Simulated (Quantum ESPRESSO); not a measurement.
# Commensurate spirals of MnPd, part 2 of 2

This program has no spiral boundary conditions, so spirals of MnPd are built in supercells. What do they cost, in energy and in time?

Quantum ESPRESSO 7.5; LDA; plane waves with GBRV 1.5 LDA potentials, no spin-orbit coupling, flat spiral in a supercell.

So far: The starting structure; Parallel moments, one cell; One turn in 2 cells along the input cell's c; One turn in 3 cells along the input cell's c.

### Step 4. One turn in 3 cells along the input cell's c (continued)

Valence density in the ac plane at fractional y = 0.000, with atoms of Mn within 0.2 Å of it. It is the smooth field of the valence electrons, not physical close to the nuclei.

Values in e/Å³, 24 rows by 14 columns, each cell a mean:
```
15 13  6  2  1  0  0  0  0  0  1  3 10 15
 2  2  1  0  0  0  0  0  0  0  0  1  1  2
 0  0  0  0  0  0  0  0  0  0  0  0  0  0
 0  0  0  0  0  0  0  0  0  0  0  0  0  0
 0  0  0  0  0  0  0  0  0  0  0  0  0  0
 0  0  0  0  0  0  0  0  0  0  0  0  0  0
 4  3  1  1  0  0  0  0  0  0  0  1  2  4
14 16  8  2  1  0  0  0  0  0  1  4 12 16
14 13  6  2  1  0  0  0  0  0  1  3 10 15
 2  2  1  0  0  0  0  0  0  0  0  1  1  2
 0  0  0  0  0  0  0  0  0  0  0  0  0  0
 0  0  0  0  0  0  0  0  0  0  0  0  0  0
 0  0  0  0  0  0  0  0  0  0  0  0  0  0
 0  0  0  0  0  0  0  0  0  0  0  0  0  0
 5  3  1  1  0  0  0  0  0  0  0  1  2  4
14 16  8  2  1  0  0  0  0  0  1  4 12 16
15 13  6  2  1  0  0  0  0  0  1  3 10 15
 2  2  1  0  0  0  0  0  0  0  0  1  1  2
 0  0  0  0  0  0  0  0  0  0  0  0  0  0
 0  0  0  0  0  0  0  0  0  0  0  0  0  0
 0  0  0  0  0  0  0  0  0  0  0  0  0  0
 0  0  0  0  0  0  0  0  0  0  0  0  0  0
 4  3  1  1  0  0  0  0  0  0  0  1  2  4
14 16  8  2  1  0  0  0  0  0  1  4 12 16
```
Columns run along a (2.9 Å), rows up along c (10.8 Å). Atoms in or near the plane, at fractional coordinates: Mn at (0.00, 0.00), Mn at (0.00, 0.33), Mn at (0.00, 0.67).

### Step 5. One turn in 4 cells along the input cell's c

Neighbouring cells are turned by 90° in the xy plane; the cell holds 8 atoms.

pw.in reads:

```
&CONTROL
  calculation = 'scf'
  prefix = 'pwscf'
  outdir = './tmp'
  pseudo_dir = './pseudo'
  disk_io = 'nowf'
/
&SYSTEM
  ibrav = 0
  celldm(1) = 8
  nat = 8
  ntyp = 8
  ecutwfc = 34
  ecutrho = 238
  nbnd = 154
  occupations = 'smearing'
  smearing = 'fd'
  degauss = 0.00367493
  noncolin = .true.
  starting_magnetization(1) = 0.2333
  angle1(1) = 90
  angle2(1) = 0
  starting_magnetization(2) = 0.2333
  angle1(2) = 90
  angle2(2) = 90
  starting_magnetization(3) = 0.2333
  angle1(3) = 90
  angle2(3) = 180
  starting_magnetization(4) = 0.2333
  angle1(4) = 90
  angle2(4) = -90
  starting_magnetization(5) = 0
  starting_magnetization(6) = 0
  starting_magnetization(7) = 0
  starting_magnetization(8) = 0
/
&ELECTRONS
  conv_thr = 1.6d-08
  electron_maxstep = 150
  mixing_beta = 0.3
/
ATOMIC_SPECIES
Mn1    54.9380 mn_lda_v1.5.uspp.F.UPF
Mn2    54.9380 mn_lda_v1.5.uspp.F.UPF
Mn3    54.9380 mn_lda_v1.5.uspp.F.UPF
Mn4    54.9380 mn_lda_v1.5.uspp.F.UPF
Pd1   106.4200 pd_lda_v1.4.uspp.F.UPF
Pd2   106.4200 pd_lda_v1.4.uspp.F.UPF
Pd3   106.4200 pd_lda_v1.4.uspp.F.UPF
Pd4   106.4200 pd_lda_v1.4.uspp.F.UPF
CELL_PARAMETERS alat
   0.6795927575685    0.0000000000000    0.0000000000000
   0.0000000000000    0.6795927575685    0.0000000000000
   0.0000000000000    0.0000000000000    3.3873340783917
ATOMIC_POSITIONS crystal
Mn1     0.0000000000    0.0000000000    0.0000000000
Mn2     0.0000000000    0.0000000000    0.2500000000
Mn3     0.0000000000    0.0000000000    0.5000000000
Mn4     0.0000000000    0.0000000000    0.7500000000
Pd1     0.5000000000    0.5000000000    0.1250000000
Pd2     0.5000000000    0.5000000000    0.3750000000
Pd3     0.5000000000    0.5000000000    0.6250000000
Pd4     0.5000000000    0.5000000000    0.8750000000
K_POINTS automatic
6 6 3 0 0 0
```

The run is started by

```console
$ OMP_NUM_THREADS=1 mpirun -n 4 pw.x -nk 4 -in pw.in > pw.out
```

Output:

```text
     [... lines left out ...]
Program PWSCF v.7.5 starts
     [... lines left out ...]
     number of atoms/cell      =            8
     [... lines left out ...]
     number of electrons       =       124.00
     number of Kohn-Sham states=          154
     kinetic-energy cutoff     =      34.0000  Ry
     charge density cutoff     =     238.0000  Ry
     scf convergence threshold =      1.6E-08
     [... lines left out ...]
     Noncollinear calculation without spin-orbit
     [... lines left out ...]
      2 Sym. Ops. (no inversion) found
     [... lines left out ...]
     number of k points=    72  Fermi-Dirac smearing, width (Ry)=  0.0037
     [... lines left out ...]
     iteration # 24     ecut=    34.00 Ry     beta= 0.30
     [... lines left out ...]
     atom number    1 relative position :    0.0000   0.0000   0.0000
     [... lines left out ...]
     magnetization :          3.733346   -0.000273    0.000000
     [... lines left out ...]
     atom number    2 relative position :    0.0000   0.0000   0.8468
[...]
magnetization :         -0.000192    3.733362    0.000000
[...]
atom number    3 relative position :    0.0000   0.0000   1.6937
[...]
magnetization :         -3.733275    0.000121   -0.000000
[...]
atom number    4 relative position :    0.0000   0.0000   2.5405
[...]
magnetization :          0.000243   -3.733349    0.000000
     [... lines left out ...]
     atom number    5 relative position :    0.3398   0.3398   0.4234
     [... lines left out ...]
     magnetization :          0.180900    0.180896    0.000000
     [... lines left out ...]
     atom number    6 relative position :    0.3398   0.3398   1.2703
     [... lines left out ...]
     magnetization :         -0.180914    0.180914   -0.000000
     [... lines left out ...]
     atom number    7 relative position :    0.3398   0.3398   2.1171
     [... lines left out ...]
     magnetization :         -0.180896   -0.180905    0.000000
     [... lines left out ...]
     atom number    8 relative position :    0.3398   0.3398   2.9639
     [... lines left out ...]
     magnetization :          0.180919   -0.180921    0.000000
     [... lines left out ...]
     the Fermi energy is    16.5341 ev
!    total energy              =   -1639.87950812 Ry
     estimated scf accuracy    <          2.2E-09 Ry
     smearing contrib. (-TS)   =      -0.00396023 Ry
     [... lines left out ...]
     total magnetization       =     0.00    -0.00     0.00 Bohr mag/cell
     absolute magnetization    =    16.78 Bohr mag/cell
     convergence has been achieved in  24 iterations
```

Run time: 16 min. Hardware: 4 MPI ranks of Arm Neoverse V1, shared host; peak memory 1.7 GiB; 65 min of CPU time.

Numbers from this step:

| Property | Result |
| --- | --- |
| smearing term TS | 0.05388 eV |
| magnetization | 0, 0, 0 μB |
| absolute magnetization | 16.78 μB |
| final state | non-collinear |
| largest moment | 3.733 μB |

### Step 6. E(q)

Spirals:

```csv
q along the reciprocal vector,energy less that at q = 0 (meV a seeded atom),largest site moment (μB),typed angles kept,CPU time (s)
0,0,3.775,yes,135.8
0.25,2.823,3.733,yes,3913
0.3333,8.645,3.73,yes,2337
0.5,23,3.71,yes,673.3
```

Table of energy less that at q = 0, self-consistent by path:

```csv
path (Å⁻¹),"energy less that at q = 0, self-consistent (meV a seeded atom)"
0.000,0
0.438,2.82
0.584,8.64
0.876,23.0
```

### Step 7. Outcome

* lowest point: q = 0 along c*, 0 meV a seeded atom
* highest point: q = 0.5, 23.0 meV a seeded atom

No spiral that was tried lies under the parallel state. The moment changes by 1.7 % between the spirals. The cell of 4 repeats took 29 times the CPU time of the single cell, though its mesh is shorter in proportion. Here c and c* are vectors of the cell in the input, which need not be the conventional cell, and only this direction was probed. The mesh is coarse, so differences of some ten meV can be noise in a metal. The cutoff lies under the 40 Ry that these files are usually run at.

[Logs and program files are shortened in this print: banners, set-up blocks, solver, clock and traceback lines can be left out without a mark of their own.]

[Logs are printed without paths, hosts, clocks, repeated set-up lines and the standing remarks that a program may print on its own settings, such as how far it seeks lower states.]

[Hosts, paths, dates, database ids (printed as entryN), source tags and the programs' standing remarks are cut or masked in the printed files.]

[Where a cell is said to come from a database of computed structures, the database is the Materials Project.]
